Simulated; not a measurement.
## V_B-V_O (+1) in a 80-atom cell of GaBO3 (R-3c)

Wanted: the geometry of V_B-V_O at charge +1 in GaBO3 (R-3c), and the states that it brings. We take a cell of 80 host atoms with 1 B and 1 O taken out.

Method: plane-wave PAW DFT, PBEsol; relaxation and single points of a defect supercell at fixed charge in a uniform background.

**1. The starting structure**

The cell holds 78 atoms: 16 Ga, 15 B and 47 O. Its edges and angles: a = 10.832 Å, b = 10.832 Å, c = 10.832 Å, α = 50.1°, β = 50.1°, γ = 50.1°. It derives from GaBO3 (space group R-3c). Nearest the centre at fractional (0.625, 0.550, 0.200): O25 at 1.83 Å, O75 at 1.83 Å, Ga41 at 2.39 Å, Ga70 at 2.39 Å, O28 at 2.72 Å, O66 at 2.72 Å, O48 at 2.77 Å, O68 at 2.77 Å. The cell carries charge +1.

Structure file:

```xyz
78
Lattice="4.5849 2.6471 9.4498 -4.5849 2.6471 9.4498 0.0000 -5.2942 9.4498" Properties=species:S:1:pos:R:3 pbc="T T T"
Ga    0.0000    0.0000    7.0874
Ga    0.0000    0.0000    0.0000
B     0.0000    0.0000    3.5437
B     0.0000    0.0000   10.6311
O     0.9120    1.3235    8.2686
O    -1.6022    0.1281    8.2686
O     0.6902   -1.4516    8.2686
O     1.6022   -0.1281    5.9062
O    -0.6902    1.4516    5.9062
O    -0.9120   -1.3235    5.9062
Ga    0.0000   -2.6471   11.8123
Ga    0.0000   -2.6471    4.7249
B     0.0000   -2.6471    8.2686
B     0.0000   -2.6471   15.3560
O     0.9120   -1.3235   12.9935
O    -1.6022   -2.5190   12.9935
O     0.6902   -4.0987   12.9935
O     1.6022   -2.7752   10.6311
O    -0.6902   -1.1955   10.6311
O    -0.9120   -3.9706   10.6311
Ga   -2.2925    1.3235   11.8123
Ga   -2.2925    1.3235    4.7249
B    -2.2925    1.3235    8.2686
B    -2.2925    1.3235   15.3560
O    -1.3804    2.6471   12.9935
O    -3.8947    1.4516   12.9935
O    -1.6022   -0.1281   12.9935
O    -0.6902    1.1955   10.6311
O    -2.9827    2.7752   10.6311
O    -3.2045    0.0000   10.6311
Ga   -2.2925   -1.3235   16.5372
Ga   -2.2925   -1.3235    9.4498
B    -2.2925   -1.3235   12.9935
B    -2.2925   -1.3235   20.0809
O    -1.3804    0.0000   17.7185
O    -3.8947   -1.1955   17.7185
O    -1.6022   -2.7752   17.7185
O    -0.6902   -1.4516   15.3560
O    -2.9827    0.1281   15.3560
O    -3.2045   -2.6471   15.3560
Ga    2.2925    1.3235   11.8123
Ga    2.2925    1.3235    4.7249
B     2.2925    1.3235    8.2686
B     2.2925    1.3235   15.3560
O     3.2045    2.6471   12.9935
O     2.9827   -0.1281   12.9935
O     3.8947    1.1955   10.6311
O     1.6022    2.7752   10.6311
O     1.3804    0.0000   10.6311
Ga    2.2925   -1.3235   16.5372
Ga    2.2925   -1.3235    9.4498
B     2.2925   -1.3235   12.9935
B     2.2925   -1.3235   20.0809
O     3.2045    0.0000   17.7185
O     0.6902   -1.1955   17.7185
O     2.9827   -2.7752   17.7185
O     3.8947   -1.4516   15.3560
O     1.6022    0.1281   15.3560
O     1.3804   -2.6471   15.3560
Ga    0.0000    2.6471   16.5372
Ga    0.0000    2.6471    9.4498
B     0.0000    2.6471   20.0809
O     0.9120    3.9706   17.7185
O    -1.6022    2.7752   17.7185
O     0.6902    1.1955   17.7185
O     1.6022    2.5190   15.3560
O    -0.6902    4.0987   15.3560
O    -0.9120    1.3235   15.3560
Ga    0.0000    0.0000   21.2622
Ga    0.0000    0.0000   14.1748
B     0.0000    0.0000   17.7185
B     0.0000    0.0000   24.8058
O     0.9120    1.3235   22.4434
O    -1.6022    0.1281   22.4434
O     0.6902   -1.4516   22.4434
O     1.6022   -0.1281   20.0809
O    -0.6902    1.4516   20.0809
O    -0.9120   -1.3235   20.0809
```

Known beforehand: the electronic dielectric constant, (3.90, 3.90, 3.48), and the static one, (10.39, 10.39, 11.08), computed on the host (DFPT, PBEsol).

The cell's shortest repeat is 9.2 Å.

The run is spin-polarised, with the moment locked to 2 μB.

**2. Relaxing the atoms, PBEsol**

Random displacements of about 0.05 Å break the site symmetry at the start, so that the relaxation can reach a distorted minimum if there is one. Forces are taken at one point at (¼, ¼, ¼). The cell holds 1 electron fewer than the neutral one, with a uniform background that keeps it neutral on the whole. The moment is locked at 2 μB to get this spin state; other moments, where tried, are runs of their own.

Input file qp1_M2.relax/input.yaml:

```yaml
crystal:
  lattice:
    - [2.29245231, 1.32354796, 4.72492267]
    - [-2.29245231, 1.32354796, 4.72492267]
    - [0.0, -2.64709591, 4.72492267]
  atoms:
    - { symbol: Ga, position: [0.5, 0.5, 0.5] }
    - { symbol: Ga, position: [0.0, 0.0, 0.0] }
    - { symbol: B, position: [0.25, 0.25, 0.25] }
    - { symbol: B, position: [0.75, 0.75, 0.75] }
    - { symbol: O, position: [0.94892307, 0.55107693, 0.25] }
    - { symbol: O, position: [0.25, 0.94892307, 0.55107693] }
    - { symbol: O, position: [0.55107693, 0.25, 0.94892307] }
    - { symbol: O, position: [0.75, 0.05107693, 0.44892307] }
    - { symbol: O, position: [0.44892307, 0.75, 0.05107693] }
    - { symbol: O, position: [0.05107693, 0.44892307, 0.75] }
  supercell: [2, 2, 2]
  defects: [{ vacancy: 62 }, { vacancy: 45 }]
total_charge: 1
basis:
  ecutwfc: 420
  xc_grid: 2
hamiltonian:
  xc: pbesol
kpoints:
  mp_grid: { grid: [1, 1, 1], shift: [0.25, 0.25, 0.25] }
magnetization:
  spin_polarized: true
  initial_magnetization: 2
  spin_locking: { lock_magnetization: hard }
scf:
  occupations: { method: fixed }
  max_iter: 60
output:
  forces: true
  charged_corrections:
    epsilon: [3.9, 3.9, 3.48]
    static_epsilon: [10.39, 10.39, 11.08]
    defect_position: [0.625, 0.549731, 0.200269]
relax:
  f_tol: 0.02
  max_steps: 80
  random_displacement: { amplitude: 0.05, seed: 6871 }
checkpoint:
  write: "../qp1_M2.relax.run"
  compress: false
  write_wavefunctions: true
  write_every: 100000
```

The run is started by

```sh
$ dft run input.yaml --threads 4 --pin off --max-ram 14131MiB --backend cpu --events-out ev --progress --plain --runs-dir out
```

Numbers of over 12 decimals in the logs are rounded to 6 here.

The program printed:

```text
[... repeated set-up lines and file paths are left out, and long positions are rounded to six places ...]
Engine: dft, aarch64-unknown-linux-gnu
Pseudopotentials: kind: paw
Pseudopotential: Ga, paw, valence charge 13, recommended cutoff 420 eV (normal), Ga.paw
Pseudopotential: B, paw, valence charge 3, recommended cutoff 420 eV (normal), B.paw
Pseudopotential: O, paw, valence charge 6, recommended cutoff 420 eV (normal), O.paw
Functional definition: PBEsol
  exchange = pbesol_x
  correlation = pbesol_c
Crystal: 78 atoms, lattice volume = 688.139 Å³
Basis set: ecut = 420 eV, 13447 PW (Γ), exchange–correlation on 150×150×150 points (8 copies of the dense FFT grid, shifted against one another)
Bands: 346, of which v1, the nominal top of the filled ones, is band 267 counted from 1 (266 counted from 0)
Symmetry: 1 space group operations
k-points: 1
Non-local potential: Ga, projectors of the file, l = 0: 2, l = 1: 2, l = 2: 3, l = 3: 1
Non-local potential: B, projectors of the file, l = 0: 2, l = 1: 2, l = 2: 1
Non-local potential: O, projectors of the file, l = 0: 2, l = 1: 2, l = 2: 1
PAW form: soft (Blöchl's): semilocal exchange-correlation on the pseudo side does not see the compensation charge
PAW frozen core: Ga, regenerated for the run's functional, and the local potential with it (the file was generated under x = pbe(κ = 0.804, μ = 0.219515), c = pbe(β = 0.066725))
PAW frozen core: B, regenerated for the run's functional, and the local potential with it (the file was generated under x = pbe(κ = 0.804, μ = 0.219515), c = pbe(β = 0.066725))
PAW frozen core: O, regenerated for the run's functional, and the local potential with it (the file was generated under x = pbe(κ = 0.804, μ = 0.219515), c = pbe(β = 0.066725))
PAW one-centre angular grid: Ga, 590 points (default); XC on 64 Gauss nodes
PAW one-centre angular grid: B, 110 points (default); XC on 64 Gauss nodes
PAW one-centre angular grid: O, 110 points (default); XC on 64 Gauss nodes
Initial density: superposition of atomic densities (chi_scale 0.1, normalization cell, long waves kept (reshape's long-wave potential 0.11 eV rms))
Starting moments: Σ|m| = 2 μB on 78 of 78 sites
Initial wavefunctions: pseudopotential atomic-orbital guess
Functional: x = pbesol(κ = 0.804, μ = 0.123457), c = pbesol(β = 0.046)
SCF iter   1: F=—  HF=-88616.321217 eV  |F-HF|=—  |Δ(HF+E_count)|=         —  Δρ=7.25e-2 (↑6.44e-2 ↓7.25e-2)  dr2=6.99e1  dr2_m=1.88e0  M=2.000 μB ∫|m|=2.084 μB  β_m=0.30  ethr=3.10e-3  ⟨swp⟩=5.0  Hψ=1937  notcnv=0  defer=152
preconditioner: auto → Resta (q_TF=auto, 2.615 Å⁻¹)  ε∞=3.9  [insulator: Δε(μ)=0.115 eV  Ē_g=19.284 eV  n_scr=210 (ndim 8)  ℏωp=32.7 eV  f_vac=0.003  ε∞_Penn≈3.9]
spin=Collinear: Resta preconditioning applied to the charge; magnetization (m = ρ↑ − ρ↓) channel mixes plain (no charge-response kernel on spin).
SCF iter   2: F=—  HF=-88601.856365 eV  |F-HF|=—  |Δ(HF+E_count)|=    1.45e1  Δρ=5.31e-2 (↑4.18e-2 ↓5.31e-2)  dr2=3.60e1  dr2_m=1.80e0  M=2.000 μB ∫|m|=2.099 μB  β_m=0.46  ethr=3.10e-3  ⟨swp⟩=2.0  Hψ=1164  notcnv=0  defer=152
SCF iter   3: F=—  HF=-88596.868217 eV  |F-HF|=—  |Δ(HF+E_count)|=    4.99e0  Δρ=4.64e-2 (↑2.46e-2 ↓4.64e-2)  dr2=2.88e1  dr2_m=1.81e0  M=2.000 μB ∫|m|=2.129 μB  β_m=0.47  ethr=3.10e-3  ⟨swp⟩=2.5  Hψ=1200  notcnv=0  defer=151
SCF iter   4: F=—  HF=-88591.572984 eV  |F-HF|=—  |Δ(HF+E_count)|=    5.30e0  Δρ=2.36e-2 (↑8.21e-3 ↓2.36e-2)  dr2=6.20e0  dr2_m=7.83e-1  M=2.000 μB ∫|m|=2.141 μB  β_m=0.58  ethr=3.10e-3  ⟨swp⟩=2.5  Hψ=1001  notcnv=0  defer=153
SCF iter   5: F=—  HF=-88591.171390 eV  |F-HF|=—  |Δ(HF+E_count)|=   4.02e-1  Δρ=1.95e-2 (↑2.76e-3 ↓1.95e-2)  dr2=4.13e0  dr2_m=5.45e-1  M=2.000 μB ∫|m|=2.181 μB  β_m=0.54  ethr=1.16e-3  ⟨swp⟩=2.0  Hψ=1076  notcnv=0  defer=154
SCF iter   6: F=—  HF=-88591.012763 eV  |F-HF|=—  |Δ(HF+E_count)|=   1.59e-1  Δρ=9.65e-3 (↑1.75e-3 ↓9.65e-3)  dr2=8.87e-1  dr2_m=1.37e-1  M=2.000 μB ∫|m|=2.153 μB  β_m=0.75  ethr=7.73e-4  ⟨swp⟩=2.0  Hψ=633  notcnv=0  defer=152
SCF iter   7: F=—  HF=-88591.102578 eV  |F-HF|=—  |Δ(HF+E_count)|=   8.98e-2  Δρ=1.69e-2 (↑1.57e-3 ↓1.69e-2)  dr2=2.48e0  dr2_m=4.45e-1  M=2.000 μB ∫|m|=2.195 μB  β_m=0.58  ethr=1.66e-4  ⟨swp⟩=2.5  Hψ=994  notcnv=0  defer=154  recentre
SCF iter   8: F=—  HF=-88591.055335 eV  |F-HF|=—  |Δ(HF+E_count)|=   4.72e-2  Δρ=1.26e-2 (↑6.16e-4 ↓1.26e-2)  dr2=1.40e0  dr2_m=2.53e-1  M=2.000 μB ∫|m|=2.182 μB  β_m=0.79  ethr=1.66e-4  ⟨swp⟩=2.0  Hψ=858  notcnv=0  defer=154
SCF iter   9: F=—  HF=-88591.037672 eV  |F-HF|=—  |Δ(HF+E_count)|=   1.77e-2  Δρ=3.63e-3 (↑7.76e-4 ↓3.63e-3)  dr2=7.77e-2  dr2_m=2.19e-2  M=2.000 μB ∫|m|=2.157 μB  β_m=0.71  ethr=1.66e-4  ⟨swp⟩=1.5  Hψ=632  notcnv=0  defer=150
SCF iter  10: F=—  HF=-88591.054621 eV  |F-HF|=—  |Δ(HF+E_count)|=   1.69e-2  Δρ=1.35e-2 (↑6.38e-4 ↓1.35e-2)  dr2=1.58e0  dr2_m=2.80e-1  M=2.000 μB ∫|m|=2.184 μB  β_m=0.71  ethr=1.45e-5  ⟨swp⟩=2.5  Hψ=994  notcnv=0  defer=154
SCF iter  11: F=—  HF=-88591.038863 eV  |F-HF|=—  |Δ(HF+E_count)|=   1.58e-2  Δρ=5.88e-3 (↑2.14e-4 ↓5.88e-3)  dr2=2.69e-1  dr2_m=5.40e-2  M=2.000 μB ∫|m|=2.163 μB  β_m=0.85  ethr=1.45e-5  ⟨swp⟩=2.0  Hψ=772  notcnv=0  defer=154
SCF iter  12: F=—  HF=-88591.040771 eV  |F-HF|=—  |Δ(HF+E_count)|=   1.91e-3  Δρ=6.66e-3 (↑2.83e-4 ↓6.66e-3)  dr2=3.91e-1  dr2_m=6.87e-2  M=2.000 μB ∫|m|=2.166 μB  β_m=0.55  ethr=1.45e-5  ⟨swp⟩=2.0  Hψ=771  notcnv=0  defer=154
SCF iter  13: F=—  HF=-88591.039524 eV  |F-HF|=—  |Δ(HF+E_count)|=   1.25e-3  Δρ=5.19e-3 (↑7.75e-5 ↓5.19e-3)  dr2=2.20e-1  dr2_m=4.24e-2  M=2.000 μB ∫|m|=2.165 μB  β_m=0.42  ethr=1.45e-5  ⟨swp⟩=2.0  Hψ=771  notcnv=0  defer=152
SCF iter  14: F=—  HF=-88591.039650 eV  |F-HF|=—  |Δ(HF+E_count)|=   1.26e-4  Δρ=3.95e-3 (↑1.18e-4 ↓3.95e-3)  dr2=1.35e-1  dr2_m=2.43e-2  M=2.000 μB ∫|m|=2.164 μB  β_m=0.33  ethr=1.45e-5  ⟨swp⟩=2.0  Hψ=770  notcnv=0  defer=149
SCF iter  15: F=—  HF=-88591.038856 eV  |F-HF|=—  |Δ(HF+E_count)|=   7.94e-4  Δρ=6.36e-4 (↑4.65e-5 ↓6.36e-4)  dr2=1.16e-3  dr2_m=6.62e-4  M=2.000 μB ∫|m|=2.161 μB  β_m=0.20  ethr=1.45e-5  ⟨swp⟩=1.5  Hψ=545  notcnv=0  defer=148
SCF iter  16: F=—  HF=-88591.040223 eV  |F-HF|=—  |Δ(HF+E_count)|=   1.37e-3  Δρ=8.56e-4 (↑4.33e-5 ↓8.56e-4)  dr2=5.85e-3  dr2_m=1.17e-3  M=2.000 μB ∫|m|=2.162 μB  β_m=0.39  ethr=2.17e-7  ⟨swp⟩=2.0  Hψ=1101  notcnv=0  defer=148
SCF iter  17: F=—  HF=-88591.040211 eV  |F-HF|=—  |Δ(HF+E_count)|=   1.21e-5  Δρ=2.00e-4 (↑2.73e-5 ↓2.00e-4)  dr2=2.35e-4  dr2_m=5.82e-5  M=2.000 μB ∫|m|=2.162 μB  β_m=0.38  ethr=2.17e-7  ⟨swp⟩=2.0  Hψ=1066  notcnv=0  defer=150
[...]
SCF iter   5: F=—  HF=-88594.037962 eV  |F-HF|=—  |Δ(HF+E_count)|=   1.65e-4  Δρ=2.28e-4 (↑1.33e-4 ↓2.28e-4)  dr2=1.58e-4  dr2_m=1.16e-4  M=2.000 μB ∫|m|=2.152 μB  β_m=0.28  ethr=1.73e-7  ⟨swp⟩=2.0  Hψ=980  notcnv=0  defer=150
SCF iter   6: F=—  HF=-88594.038079 eV  |F-HF|=—  |Δ(HF+E_count)|=   1.17e-4  Δρ=9.70e-5 (↑3.55e-5 ↓9.70e-5)  dr2=3.92e-5  dr2_m=1.61e-5  M=2.000 μB ∫|m|=2.152 μB  β_m=0.34  ethr=2.95e-8  ⟨swp⟩=2.0  Hψ=989  notcnv=0  defer=150
SCF iter   7: F=—  HF=-88594.039177 eV  |F-HF|=—  |Δ(HF+E_count)|=   1.10e-3  Δρ=6.52e-5 (↑1.79e-5 ↓6.52e-5)  dr2=2.63e-5  dr2_m=6.82e-6  M=2.000 μB ∫|m|=2.152 μB  β_m=0.44  ethr=7.33e-9  ⟨swp⟩=2.0  Hψ=987  notcnv=0  defer=150
SCF iter   8: F=—  HF=-88594.039177 eV  |F-HF|=—  |Δ(HF+E_count)|=   5.15e-7  Δρ=2.93e-5 (↑6.85e-6 ↓2.93e-5)  dr2=3.90e-6  dr2_m=1.46e-6  M=2.000 μB ∫|m|=2.152 μB  β_m=0.72  ethr=4.93e-9  ⟨swp⟩=1.5  Hψ=757  notcnv=0  defer=150
SCF iter   9: F=—  HF=-88594.039177 eV  |F-HF|=—  |Δ(HF+E_count)|=   5.09e-7  Δρ=2.37e-5 (↑3.24e-6 ↓2.37e-5)  dr2=3.38e-6  dr2_m=8.59e-7  M=2.000 μB ∫|m|=2.152 μB  β_m=0.65  ethr=7.31e-10  ⟨swp⟩=2.0  Hψ=985  notcnv=0  defer=150
SCF iter  10: F=—  HF=-88594.039177 eV  |F-HF|=—  |Δ(HF+E_count)|=   6.95e-8  Δρ=1.43e-5 (↑1.21e-6 ↓1.43e-5)  dr2=5.02e-7  dr2_m=3.29e-7  M=2.000 μB ∫|m|=2.152 μB  β_m=0.83  ethr=6.32e-10  ⟨swp⟩=2.0  Hψ=758  notcnv=0  defer=150
SCF iter  11: F=—  HF=-88594.039177 eV  |F-HF|=—  |Δ(HF+E_count)|=   1.88e-7  Δρ=1.93e-5 (↑2.18e-6 ↓1.93e-5)  dr2=3.17e-6  dr2_m=5.67e-7  M=2.000 μB ∫|m|=2.152 μB  β_m=0.87  ethr=9.40e-11  ⟨swp⟩=2.0  Hψ=1014  notcnv=0  defer=150  recentre
SCF iter  12: F=—  HF=-88594.039177 eV  |F-HF|=—  |Δ(HF+E_count)|=   6.90e-8  Δρ=9.66e-6 (↑1.29e-6 ↓9.66e-6)  dr2=6.74e-7  dr2_m=1.42e-7  M=2.000 μB ∫|m|=2.152 μB  β_m=0.93  ethr=9.40e-11  ⟨swp⟩=2.0  Hψ=986  notcnv=0  defer=150
SCF iter  13: F=—  HF=-88594.039178 eV  |F-HF|=—  |Δ(HF+E_count)|=   2.18e-7  Δρ=3.43e-5 (↑3.53e-6 ↓3.43e-5)  dr2=1.06e-5  dr2_m=1.76e-6  M=2.000 μB ∫|m|=2.152 μB  β_m=0.57  ethr=9.40e-11  ⟨swp⟩=2.0  Hψ=1019  notcnv=0  defer=150  recentre
SCF iter  14: F=—  HF=-88594.039177 eV  |F-HF|=—  |Δ(HF+E_count)|=   2.18e-7  Δρ=3.67e-6 (↑3.43e-7 ↓3.67e-6)  dr2=1.14e-7  dr2_m=2.08e-8  M=2.000 μB ∫|m|=2.152 μB  β_m=0.60  ethr=9.40e-11  ⟨swp⟩=2.0  Hψ=996  notcnv=0  defer=150
SCF iter  15: F=-88594.039177 eV  HF=-88594.039177 eV  |F-HF|=7.22e-9  |Δ(HF+E_count)|=  7.28e-10  Δρ=1.06e-6 (↑1.33e-7 ↓1.06e-6)  dr2=9.57e-9  dr2_m=1.75e-9  M=2.000 μB ∫|m|=2.152 μB  ethr=1.87e-11  ⟨swp⟩=2.5  Hψ=1235  notcnv=0
SCF 6 converged in 15 iterations: F = -88594.039177 eV  dr2 = 9.57e-9
relax step   6: F+E_penalty+E_count = -88594.03917740 eV  Δ(F+E_penalty+E_count) = -8.493e-4 eV  max|allowed force component| = 1.665e-2 eV/Å  Δτ_max = 0.0117 Å  (15 SCF iters, accepted)
NSCF: frozen V_eff on 1 k-points
the band table was solved once a step of the walk had ended and its energy, with any forces and stress, was formed, with the checks that follow a solve (2894 applications of the Hamiltonian). They found nothing against the state; [...]
SCF converged after 15 iterations
Stability checked in part: among states of this total moment the steps that led to this state did not find it unstable. No probe was made; neither looks for a lower state of another moment (fixed_total_moment; see scf.lower_state_search)
Magnetization: 2.0000 μB (268.0000 up, 266.0000 down)
Absolute magnetization: 2.1506 μB (∫|ρ↑−ρ↓|, with the PAW one-centre terms)
Spin contamination: 0.0081 ħ² per cell (⟨S²⟩ above its minimum at these occupations)
Per-site moments (μB) at R_I (Å): [(9.779918861269518e-5, 0.816731), (-8.164286070232282e-5, 0.805853), (-0.0004787, 0.568522), [... 75 left out ...]
Free energy (F): -88594.039177 eV
Harris-Foulkes:  -88594.039177 eV  (|F-HF|=7.22e-9)
Internal energy: -88594.039177 eV  (E = F + TS)
E sigma→0 (E₀):  -88594.039177 eV
Fermi energy:    7.669401 (↑ 7.281454, ↓ 7.669401) eV
--- Per-component energies (eV) ---
  E_band       = -717.949545
  E_kinetic    = 10850.581238
  E_local      = -45018.040217  (includes V_loc(G=0)·N_el)
  E_nonlocal   = 9427.462686
  E_hartree    = 19244.547542
  E_xc         = -4942.029083
  E_vxc        = -5828.437667  (∫ρ·V_xc dr)
  E_paw        = -39692.854110  (= ΣΔE_a)
  E_vpaw       = -8638.727838  (= ΣTr[D̂ρ^β])
  E_aug_tail   = 0.115832  (compensation charges beyond the density's cutoff)
  E_ewald      = -38479.509906
  E_core_change = 15.686841  (= ΣΔE_core)
  E_smearing   = -0.000000  (= −TS)
  E_closure    = 0.000000  (closes the sum)
  E_deformation_potential = 16.736983  (in the stress; not in F)
  Σ components = -88594.039177   (vs F -88594.039177, Δ=0.00e0)
--- Forces (eV/Å), atoms counted from 1 ---
  atom   1  Ga     0.00779679    -0.00115550    -0.00429442
  atom   2  Ga     0.00352800     0.00708284    -0.00272315
  [... 22 atoms left out ...]
  atom  25  O     -0.01278092    -0.00655019    -0.01315073
  [... 1 atom left out ...]
  atom  27  O      0.00061629    -0.00104277     0.00054593
  atom  28  O      0.00045406    -0.00261112     0.00968965
  [... 12 atoms left out ...]
  atom  41  Ga     0.00780552    -0.00497346    -0.00180082
  [... 3 atoms left out ...]
  atom  45  O     -0.00628439     0.00133327     0.00074243
  [... 2 atoms left out ...]
  atom  48  O      0.00279189    -0.00023036    -0.00783721
  [... 17 atoms left out ...]
  atom  66  O     -0.00291038    -0.00144020    -0.01001391
  [... 1 atom left out ...]
  atom  68  O     -0.00377822    -0.00343278    -0.00127279
  [... 1 atom left out ...]
  atom  70  Ga     0.00181110    -0.00484528    -0.00116301
  [... 4 atoms left out ...]
  atom  75  O     -0.00222800    -0.00428457     0.01325194
  [... 3 atoms left out ...]
  max |Σ_I F_I| component: 2.67e-5 eV/Å
--- Charged-cell corrections in eV (Makov–Payne, q = +1.000 e, ε = [10.390, 10.390, 11.080]) ---
  F (periodic)     = -88594.039177  (uncorrected; the corrections below are reported, never added to it)
  E_corr1          = +0.220341  (monopole, q²α_M/2ε̄L, of the cell on which ε is isotropic)
  F Makov-Payne    = -88593.818837  (F + E_corr1; no measured alignment; for a localised charge, not one spread in a band: unchecked)
  no potential alignment in this run, which stands beside a crystal: run the host's input off dft write-host-input, and read the two finished runs by dft place-levels (neither reads a slab, a wire or a sheet, whose cell leaves a vacuum)
--- Band table (eV) ---
  k-point 0 ↑: bands = ["-12.5760", "-12.2490", "-11.7934", "-11.7237", [... 338 left out ...] "20.0076", "20.0786", "20.1380", "20.3129"]
  k-point 0 ↓: bands = ["-12.5613", "-12.2340", "-11.7875", "-11.7197", [... 338 left out ...] "20.0304", "20.1145", "20.1616", "20.3288"]
--- Relaxed structure (6 steps of the walk, 6 accepted, 0 SCFs on fresh bases) ---
  F+E_penalty+E_count = -88594.03917740 eV   max|allowed force component| = 1.665e-2 eV/Å
  atoms:
    - { symbol: Ga, position: [0.248386, 0.249527, 0.253125] }
    - { symbol: Ga, position: [0.002644, -0.003732, -0.003076] }
    [... 22 atoms left out ...]
    - { symbol: O, position: [0.474006, 0.780020, 0.125281] }
    [... 1 atom left out ...]
    - { symbol: O, position: [0.281181, 0.625583, 0.472139] }
    - { symbol: O, position: [0.385137, 0.523245, 0.224624] }
    [... 12 atoms left out ...]
    - { symbol: Ga, position: [0.765548, 0.225028, 0.242560] }
    [... 3 atoms left out ...]
    - { symbol: O, position: [0.969373, 0.277621, 0.124439] }
    [... 2 atoms left out ...]
    - { symbol: O, position: [0.727229, 0.377449, 0.026652] }
    [... 17 atoms left out ...]
    - { symbol: O, position: [0.865239, 0.525491, 0.226699] }
    [... 1 atom left out ...]
    - { symbol: O, position: [0.523038, 0.723422, 0.371913] }
    [... 1 atom left out ...]
    - { symbol: Ga, position: [0.484854, 0.507287, 0.525095] }
    [... 4 atoms left out ...]
    - { symbol: O, position: [0.777547, 0.623726, 0.969428] }
    [... 3 atoms left out ...]
```

The job ended after 4 min (4 threads of Arm Neoverse V1, shared host; peak memory 3 GiB).

Step by step:

```
step  energy less that of the first step (eV)  largest force component (eV/Å)
   1                                   0.0000                          3.4128
   2                                  -2.1041                          1.8094
   3                                  -2.9627                          0.2511
   4                                  -2.9917                          0.1083
   5                                  -2.9981                          0.0407
   6                                  -2.9990                          0.0167
```

The atoms that moved most (Å, from the sites as typed, ahead of the random displacement, the mean shift of all atoms taken out):

```csv
atom,dx,dy,dz,length
Ga70,-0.103,-0.156,0.161,0.247
Ga41,0.186,0.012,-0.161,0.246
O38,-0.035,-0.080,0.083,0.121
O47,0.087,-0.011,-0.083,0.121
O28,0.057,0.017,0.074,0.095
O66,-0.044,-0.040,-0.073,0.095
O15,-0.043,0.081,0.023,0.094
O46,-0.049,0.077,-0.023,0.094
```

The largest force component ends at 0.0167 eV/Å, within the tolerance of 0.02 eV/Å. The energy fell by 3.00 eV, counted from the randomly displaced start.

Neighbours of the ideal centre at the end:

```
atom  distance (Å)
 O25         1.851
 O75         1.858
Ga41         2.618
Ga70         2.619
 O28         2.623
 O66         2.628
 O68         2.721
 O48         2.725
```

[end of part 1 of 2]

[Logs are printed without paths, hosts, clocks, repeated set-up lines and the standing remarks that a program may print on its own settings, such as how far it seeks lower states.]

[Hosts, paths, dates, database ids (printed as entryN), source tags and the programs' standing remarks are cut or masked in the printed files.]

[A defect's name tells the site on which it was built; relaxed atoms can leave that site.]

[For some hosts the program warned that the k-mesh of the response run may be too coarse for force constants and the static dielectric constant; such warnings are not shown here.]
